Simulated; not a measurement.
# Sharvin conductance of TiNbAlC (P-3m1)

Aim: how many channels does TiNbAlC (P-3m1) offer at the Fermi level along one axis?

Main program and level: unnamed code; plane-wave DFT, PBE, PAW files; ballistic transport by layer matching (Landauer), zero bias.

## (1) The starting structure

The structure is trigonal, space group P-3m1 (No. 164). Conventional cell: a = 3.103 Å, b = 3.103 Å, c = 13.833 Å, α = 90.00°, β = 90.00°, γ = 120.00°. Ti has 3 C at 2.12 Å and 3 Al at 2.88 Å and 3 Ti at 2.90 Å nearest. Al has 3 Ti at 2.88 Å and 3 Nb at 2.89 Å and 6 Al at 3.10 Å nearest. Nb has 3 C at 2.18 Å and 3 Al at 2.89 Å nearest. C has 6 Nb at 2.18 Å nearest. Nearest to C lie 6 Ti at 2.12 Å. Farther neighbours are not listed.

## (2) Ground state

A single point of the primitive cell comes first: the pressure and the density of states show where the cell and the Fermi level stand.

Input file input.yaml:

```yaml
crystal:
  lattice:
    - [3.1032541746, 0.0, 0.0]
    - [-1.5516270873, 2.6874969496, 0.0]
    - [0.0, 0.0, 13.833472]
  atoms:
    - { symbol: Ti, position: [0.6666666667, 0.3333333333, 0.917605] }
    - { symbol: Ti, position: [0.3333333333, 0.6666666667, 0.082395] }
    - { symbol: Al, position: [0.3333333333, 0.6666666667, 0.754383] }
    - { symbol: Al, position: [0.6666666667, 0.3333333333, 0.245617] }
    - { symbol: Nb, position: [0.3333333333, 0.6666666667, 0.409969] }
    - { symbol: Nb, position: [0.6666666667, 0.3333333333, 0.590031] }
    - { symbol: C, position: [0.0, 0.0, 0.5] }
    - { symbol: C, position: [0.0, 0.0, 0.0] }
hamiltonian:
  xc: pbe
scf:
  occupations: { method: methfessel_paxton, width: 0.1 }
kpoints:
  mp_grid: { grid: [15, 15, 3] }
output:
  dos: { projected: false, e_range: [-8, 6], de: 0.05 }
  forces: true
  stress: true
```

Launch:

```
dft run input.yaml --threads 2 --pin off --max-ram 4096MiB --backend cpu --events-out ev --progress --plain --runs-dir out
```

Numbers of over 12 decimals in the logs are rounded to 6 here.

The log of the run:

```text
Engine: dft, x86_64-unknown-linux-gnu
Pseudopotentials: kind: paw
Pseudopotential: Ti, paw, valence charge 12, recommended cutoff 420 eV (normal), Ti.paw
Pseudopotential: Al, paw, valence charge 3, recommended cutoff 420 eV (normal), Al.paw
Pseudopotential: Nb, paw, valence charge 13, recommended cutoff 420 eV (normal), Nb.paw
Pseudopotential: C, paw, valence charge 4, recommended cutoff 420 eV (normal), C.paw
Functional definition: PBE
  parameter kappa = 0.804
  parameter beta = 0.066725
  exchange = pbe_x(kappa = kappa, mu = beta*pi^2/3)
  correlation = pbe_c(beta = beta)
Crystal: 8 atoms, lattice volume = 115.371 Å³
Basis set: ecut = 420 eV, 2231 PW (Γ), exchange–correlation on 48×48×192 points (8 copies of the dense FFT grid, shifted against one another)
Bands: 40, of which v1, the nominal top of the filled ones, is band 32 counted from 1 (31 counted from 0)
Symmetry: 12 space group operations
Space group: P-3m1 (ITA 164), of the structure as read, at distance tolerance 4.9e-5 Å
k-points: 73 of 675
Non-local potential: Ti, projectors of the file, l = 0: 3, l = 1: 2, l = 2: 3, l = 3: 1
Non-local potential: Al, projectors of the file, l = 0: 2, l = 1: 2, l = 2: 1
Non-local potential: Nb, projectors of the file, l = 0: 3, l = 1: 2, l = 2: 2, l = 3: 1
Non-local potential: C, projectors of the file, l = 0: 2, l = 1: 2, l = 2: 1
PAW form: soft (Blöchl's): semilocal exchange-correlation on the pseudo side does not see the compensation charge
PAW one-centre angular grid: Ti, 590 points (default); XC on 64 Gauss nodes
PAW one-centre angular grid: Al, 110 points (default); XC on 64 Gauss nodes
PAW one-centre angular grid: Nb, 590 points (default); XC on 64 Gauss nodes
PAW one-centre angular grid: C, 110 points (default); XC on 64 Gauss nodes
Initial density: superposition of atomic densities (neutral atoms: chi_scale 0, normalization atom), corrected by the library's trained network
Initial wavefunctions: pseudopotential atomic-orbital guess
Functional: x = pbe(κ = 0.804, μ = 0.219515), c = pbe(β = 0.066725)
SCF iter   1: F=—  HF=-15685.862965 eV  |F-HF|=—  |Δ(HF+E_count)|=         —  Δρ=4.71e-3  dr2=1.92e-1  ethr=1.77e-3  ⟨swp⟩=6.0  Hψ=12115  notcnv=0
preconditioner: auto → Kerker (q_TF=auto, 2.473 Å⁻¹)  [metal: Δε(μ)=0.008 eV  Ē_g=5.685 eV  σ=0.100 eV  W_gap=0.07  n_scr=28 (ndim 8)  ℏωp=19.6 eV  f_vac=0.000  D(μ)=2.24/eV (n_scr^D=8)]
SCF iter   2: F=—  HF=-15685.858794 eV  |F-HF|=—  |Δ(HF+E_count)|=   4.17e-3  S|Δr|=    0.00e0  Δρ=2.59e-3  dr2=7.03e-2  ethr=3.00e-4  ⟨swp⟩=1.0  Hψ=3504  notcnv=0  defer=1
SCF iter   3: F=—  HF=-15685.856897 eV  |F-HF|=—  |Δ(HF+E_count)|=   1.90e-3  S|Δr|=    0.00e0  Δρ=4.05e-4  dr2=1.62e-3  ethr=1.10e-4  ⟨swp⟩=1.0  Hψ=2744  notcnv=0  defer=1
SCF iter   4: F=—  HF=-15685.856805 eV  |F-HF|=—  |Δ(HF+E_count)|=   9.16e-5  S|Δr|=    0.00e0  Δρ=1.55e-4  dr2=1.32e-4  ethr=2.54e-6  ⟨swp⟩=1.4  Hψ=2780  notcnv=0  defer=1
SCF iter   5: F=—  HF=-15685.856796 eV  |F-HF|=—  |Δ(HF+E_count)|=   8.92e-6  S|Δr|=    0.00e0  Δρ=5.80e-5  dr2=5.66e-6  ethr=2.07e-7  ⟨swp⟩=2.1  Hψ=3456  notcnv=0  defer=1
SCF iter   6: F=—  HF=-15685.856794 eV  |F-HF|=—  |Δ(HF+E_count)|=   1.53e-6  S|Δr|=    0.00e0  Δρ=1.22e-5  dr2=4.31e-7  ethr=8.84e-9  ⟨swp⟩=2.0  Hψ=3845  notcnv=0  defer=1
SCF iter   7: F=-15685.856794 eV  HF=-15685.856794 eV  |F-HF|=1.76e-8  |Δ(HF+E_count)|=   4.80e-8  S|Δr|=    0.00e0  Δρ=3.26e-6  dr2=2.24e-8  ethr=1.56e-10  ⟨swp⟩=8.9  Hψ=11304  notcnv=0
SCF 1 converged in 7 iterations: F = -15685.856794 eV  dr2 = 2.24e-8
  greatest PAW one-centre occupation: 0.999 electrons in one spin orbital (limit 2), on the Ti atom at site 1 (counted from 0), in its partial waves of l = 0
SCF converged after 7 iterations
Stability not checked: this state was not tested for a lower state beside it, because cold or Methfessel-Paxton smearing, or corrected tetrahedra, fill the levels in a way that the test cannot read (fill_not_monotonic; see scf.lower_state_search)
Free energy (F): -15685.856794 eV
Harris-Foulkes:  -15685.856794 eV  (|F-HF|=1.76e-8)
Internal energy: -15685.857635 eV  (E = F + TS)
E sigma→0 (E₀):  -15685.857005 eV
Entropy (-TS):   0.000841 eV (0.105 meV/atom)
Fermi energy:    13.006820 eV
--- Per-component energies (eV) ---
  E_band       = -511.469337
  E_kinetic    = 1557.293840
  E_local      = -5289.716498  (includes V_loc(G=0)·N_el)
  E_nonlocal   = 323.848396
  E_hartree    = 2160.666190
  E_xc         = -724.616419
  E_vxc        = -850.964847  (∫ρ·V_xc dr)
  E_paw        = -9372.258184  (= ΣΔE_a)
  E_vpaw       = -573.258647  (= ΣTr[D̂ρ^β])
  E_aug_tail   = 0.000273  (compensation charges beyond the density's cutoff)
  E_ewald      = -4341.075233
  E_smearing   = 0.000841  (= −TS)
  E_closure    = -0.000000  (closes the sum)
  Σ components = -15685.856794   (vs F -15685.856794, Δ=0.00e0)
--- Forces (eV/Å), atoms counted from 1 ---
  atom   1  Ti     0.00000000    -0.00000000     0.08351727
  atom   2  Ti    -0.00000000     0.00000000    -0.08351727
  atom   3  Al    -0.00000000     0.00000000    -0.01859563
  atom   4  Al    -0.00000000    -0.00000000     0.01859563
  atom   5  Nb     0.00000000     0.00000000     0.13188555
  atom   6  Nb     0.00000000    -0.00000000    -0.13188555
  atom   7  C      0.00000000     0.00000000     0.00000000
  atom   8  C     -0.00000000     0.00000000     0.00000000
  max |Σ_I F_I| component: 2.31e-17 eV/Å
--- Stress (GPa, compression-positive) ---
       -1.300103       0.000000       0.000000
        0.000000      -1.300103      -0.000000
        0.000000       0.000000      -0.178477
  P = ⅓ Tr σ = -0.9262 GPa (-9.262 kbar)
--- Band table (eV; the first three rows and the last of 73) ---
  k-point 0: bands = [... 28 lower, 11.7849, 12.6927, 12.6927, 13.6023, 13.8032, 13.8032, 14.1281, 14.1281, ... 4 higher]
  k-point 1: bands = [... 28 lower, 11.9199, 12.6928, 12.6928, 13.6019, 13.8032, 13.8032, 14.1287, 14.1287, ... 4 higher]
  k-point 2: bands = [... 28 lower, 11.8509, 12.4867, 12.7936, 13.6046, 13.6935, 13.8539, 13.8804, 14.0296, ... 4 higher]
  k-point 72: bands = [... 28 lower, 11.4624, 11.4624, 11.8073, 11.8073, 12.5437, 13.0944, 14.3745, 14.3745, ... 4 higher]
```

Run time: 5.4 s. Hardware: 2 threads of AMD EPYC 9R45, shared host; peak memory 0.64 GiB.

The column dr2 measures how far the density is from self-consistency, as an energy; F and HF (Harris–Foulkes) agree once it is small.

This step gave:

```
free energy             : -15685.8568 eV
energy at zero smearing : -15685.8570 eV
Fermi energy            : 13.01 eV
pressure                : -0.9262 GPa
```

The density of states has structure finer than the step of the table below, so its rows give means over 0.25 eV, whole bins alone (the curve runs from -8 to 1.45 eV). Peaks (eV: height): -4.100: 8.69, -3.750: 12.6, -2.750: 9.97, -2.400: 9.21, -1.750: 10.1, -1.250: 8.00, -1.100: 11.1.

Cut short of the highest computed levels, where the bands run out. Density of states against energy, zero at the Fermi level; means over each step:

energy (eV), density of states (states/eV a cell) and a bar:
```
    -7.75        0.4 
    -7.50        0.8 ##
    -7.25        1.0 ##
    -7.00        1.0 ###
    -6.75        1.0 ###
    -6.50        1.1 ###
    -6.25        1.5 #####
    -6.00        2.4 #########
    -5.75        1.9 ######
    -5.50        1.8 ######
    -5.25        2.0 #######
    -5.00        3.9 ###############
    -4.75        4.6 ##################
    -4.50        3.7 ##############
    -4.25        5.4 #####################
    -4.00        5.6 ######################
    -3.75        7.4 ##############################
    -3.50        2.9 ###########
    -3.25        2.2 ########
    -3.00        4.9 ###################
    -2.75        6.3 #########################
    -2.50        5.6 ######################
    -2.25        4.9 ###################
    -2.00        3.9 ###############
    -1.75        6.2 #########################
    -1.50        4.3 #################
    -1.25        5.6 ######################
    -1.00        6.8 ###########################
    -0.75        5.7 #######################
    -0.50        3.5 #############
    -0.25        2.8 ##########
     0.00        2.5 #########
     0.25        2.5 #########
     0.50        3.9 ###############
     0.75        4.4 #################
     1.00        4.8 ###################
     1.25        5.7 #######################
```

The pressure of -0.93 GPa shows that this functional would shrink the cell, by an amount that the stiffness sets; the lattice is kept as given.

## (3) Current along the normal of (001)

The cell is set up so that its first two vectors span the (001) plane. A perfect crystal passes every channel, so the count of right-moving states at the Fermi level is the result. The mesh across the current, 28×28, is finer than the density's, because channels open and close sharply across the zone. Energies from -0.27 to 0.27 eV in steps of 0.036 eV cover the slope of the Fermi function at 300 K, so the program can form a conductance.

System of this step: TiNbAlC. Symmetry: P-3m1, No. 164, trigonal system. Conventional cell: a = 3.103 Å, b = 3.103 Å, c = 13.833 Å, α = 90.00°, β = 90.00°, γ = 120.00°. C has 6 Ti at 2.12 Å nearest. Nearest to Ti lie 3 C at 2.12 Å and 3 Al at 2.88 Å and 3 Ti at 2.90 Å. Al has 3 Ti at 2.88 Å and 3 Nb at 2.89 Å and 6 Al at 3.10 Å nearest. Nb has 3 C at 2.18 Å and 3 Al at 2.89 Å nearest. C has 6 Nb at 2.18 Å nearest. built on the (0 0 1) plane. Farther neighbours are not listed.

Input file input.yaml:

```yaml
crystal:
  lattice:
    - [3.1032541746, 0.0, 0.0]
    - [-1.5516270873, 2.6874969496, 0.0]
    - [0.0, 0.0, 13.833472]
  atoms:
    - { symbol: C, position: [0.0, 0.0, 0.0] }
    - { symbol: Ti, position: [0.6666666667, 0.3333333333, 0.082395] }
    - { symbol: Al, position: [0.3333333333, 0.6666666667, 0.245617] }
    - { symbol: Nb, position: [0.6666666667, 0.3333333333, 0.409969] }
    - { symbol: C, position: [0.0, 0.0, 0.5] }
    - { symbol: Nb, position: [0.3333333333, 0.6666666667, 0.590031] }
    - { symbol: Al, position: [0.6666666667, 0.3333333333, 0.754383] }
    - { symbol: Ti, position: [0.3333333333, 0.6666666667, 0.917605] }
hamiltonian:
  xc: pbe
scf:
  occupations: { method: methfessel_paxton, width: 0.1 }
kpoints:
  mp_grid: { grid: [15, 15, 3] }
output:
  transmission:
    leads: [[0, 0]]
    kmesh: [28, 28]
    e_range: [-0.27, 0.27]
    de: 0.036
```

The log of the run:

```text
[...]
Crystal: 8 atoms, lattice volume = 115.371 Å³
Basis set: ecut = 420 eV, 2231 PW (Γ)
Bands: 40, of which v1, the nominal top of the filled ones, is band 32 counted from 1 (31 counted from 0)
Symmetry: 12 space group operations
[...]
k-points: 73 of 675
[...]
SCF iter   1: F=—  HF=-15685.862970 eV  |F-HF|=—  |Δ(HF+E_count)|=         —  Δρ=4.71e-3  dr2=1.92e-1  ethr=1.77e-3  ⟨swp⟩=6.0  Hψ=12107  notcnv=0
[...]
SCF iter   7: F=-15685.856814 eV  HF=-15685.856814 eV  |F-HF|=2.09e-8  |Δ(HF+E_count)|=   5.85e-8  S|Δr|=    0.00e0  Δρ=3.40e-6  dr2=2.54e-8  ethr=1.56e-10  ⟨swp⟩=7.6  Hψ=8038  notcnv=0
SCF 1 converged in 7 iterations: F = -15685.856814 eV  dr2 = 2.54e-8
[...]
transmission: 160 of 1600 steps passed
transmission: 320 of 1600 steps passed
[...]
transmission: 1600 of 1600 steps passed
SCF converged after 7 iterations
[...]
Free energy (F): -15685.856814 eV
[...]
Internal energy: -15685.857654 eV  (E = F + TS)
E sigma→0 (E₀):  -15685.857024 eV
Entropy (-TS):   0.000840 eV (0.105 meV/atom)
Fermi energy:    13.006839 eV
[...]
--- Band table (eV; the first three rows and the last of 73) ---
  k-point 0: bands = [... 28 lower, 11.7850, 12.6928, 12.6928, 13.6024, 13.8032, 13.8032, 14.1281, 14.1281, ... 4 higher]
  k-point 1: bands = [... 28 lower, 11.9200, 12.6928, 12.6928, 13.6019, 13.8032, 13.8032, 14.1287, 14.1287, ... 4 higher]
  k-point 2: bands = [... 28 lower, 11.8509, 12.4867, 12.7936, 13.6046, 13.6935, 13.8539, 13.8804, 14.0296, ... 4 higher]
  k-point 72: bands = [... 28 lower, 11.4624, 11.4624, 11.8073, 11.8073, 12.5437, 13.0944, 14.3746, 14.3746, ... 4 higher]
--- Transmission ---
  basis      : 73 plane waves across, 20 finite elements along
  points     : 80, standing for a mesh of 28 x 28
  filling    : by the input's occupations and mesh, since the crystals that have channels conduct as metals do. If one of these is a semiconductor, that mesh has misplaced its level
  energies   : 16 from -0.270000 to 0.270000 eV about the Fermi level, 0.036000 eV apart; the leads are filled to 0.000000 eV, and channels, transmission and decay are at 0.018000 eV
  crystal 0  : Al2Ti2C2Nb2, at the sites [0, 0], period 13.8335 Å: whole cells are its period
    offset         : up to 0.0000 Å between an atom of the period and one for which it stands
    filled         : 50.2 meV over the level at which it is neutral
    channels       : 1.683673e-1 a spin
    conductance    : 1.1706e14 S/m² at 300 K; may be off by some 0.2 % by where its bands' edges are placed, 30.9 % from the k-mesh, 26.7 % from the distance to neutral
    slowest decay  : 0.0036 /Å at (0.1786, 0.1786)
```

It took 88 s on 2 threads; peak memory 0.61 GiB; 1.7 min of CPU time.

This step gave:

- cell area: 8.340 Å²
- ballistic conductance of the lead: 1.17e14 S/m²
- estimated errors of the lead's conductance: 0.2, 30.9, 26.7 % (band edges, k-mesh, distance from neutral)
- lead conductance per cell: 0.1260 G₀

Per spin. Open channels, zone mean, lead against energy, zero at the Fermi level:

```
energy (eV)  open channels, zone mean, lead
     -0.270                           0.214
     -0.234                           0.199
     -0.198                           0.168
     -0.162                           0.153
     -0.126                          0.0842
     -0.090                          0.0689
     -0.054                          0.0612
     -0.018                           0.138
      0.018                           0.168
      0.054                          0.0918
      0.090                          0.0995
      0.126                           0.130
      0.162                           0.107
      0.198                           0.115
      0.234                           0.199
      0.270                           0.253
```

Open channels over k1 and k2. At -0.0180 eV from the Fermi level (the log's summary may quote the solved energy on the other side of it).

Ten even steps from '_' (0.00) to '@' (1.00), each cell a mean:
```
__________##::::::::@@__________________________________
____________++++@@@@++__________________________________
**______________--@@________________**________**________
..##______________..________________@@________@@##______
____@@______________________________##::________________
____@@++__________++++++++++__________@@++______________
____@@@@##______##::::::::::__##______@@@@##____________
####%%__________@@______________##..________######______
________________@@________________**--__________________
________________@@__________________==++________________
________________::____________________::________________
__________________##::__________________@@______________
____________________++==________________@@______________
**______******________--**______________@@__________****
..______......##%%%%____..##____________@@______##%%@@..
________________##@@__________##########__________##@@__
__________________++++______________________________@@__
________####________@@______________________________::##
##________%%________%%________________@@..______________
____________________________________--@@@@----__________
____________________________________@@========++________
________##__________##______________@@________::##______
```
Columns: k1 (b1) from -0.5 to 0.464; rows upwards: k2 (b2) from -0.5 to 0.464.

K parallel (0, 0); listed up to 1.303 Å⁻¹. The Im kz of the slowest decaying states by energy, zero at the Fermi level:

```
energy (eV)  decay 1 (Å⁻¹)  decay 2 (Å⁻¹)  decay 3 (Å⁻¹)  decay 4 (Å⁻¹)
     -0.270          0.337          0.577          0.764           1.05
     -0.234          0.343          0.614          0.759           1.05
     -0.198          0.350          0.635          0.754           1.04
     -0.162          0.356          0.648          0.749           1.02
     -0.126          0.361          0.657          0.744          0.993
     -0.090          0.367          0.664          0.739          0.973
     -0.054          0.373          0.668          0.734          0.956
     -0.018          0.378          0.671          0.728          0.939
      0.018          0.383          0.672          0.723          0.924
      0.054          0.388          0.673          0.717          0.909
      0.090          0.393          0.672          0.711          0.894
      0.126          0.397          0.671          0.705          0.880
      0.162          0.402          0.669          0.698          0.865
      0.198          0.406          0.667          0.692          0.850
      0.234          0.409          0.664          0.685          0.835
      0.270          0.413          0.660          0.678          0.820
```

The program's largest error estimate for it is 31 %, from the k-mesh.

By hand: G/A = G0 N/A = 7.748×10⁻⁵ S × 0.1260 / 8.340×10⁻²⁰ m² = 0.117×10¹⁵ S/m², with N the thermal mean of the channels per spin.

(Continued in part 2 of 2.)

[Logs are printed without paths, hosts, clocks, repeated set-up lines and the standing remarks that a program may print on its own settings, such as how far it seeks lower states.]

[Hosts, paths, dates, database ids (printed as entryN), source tags and the programs' standing remarks are cut or masked in the printed files.]
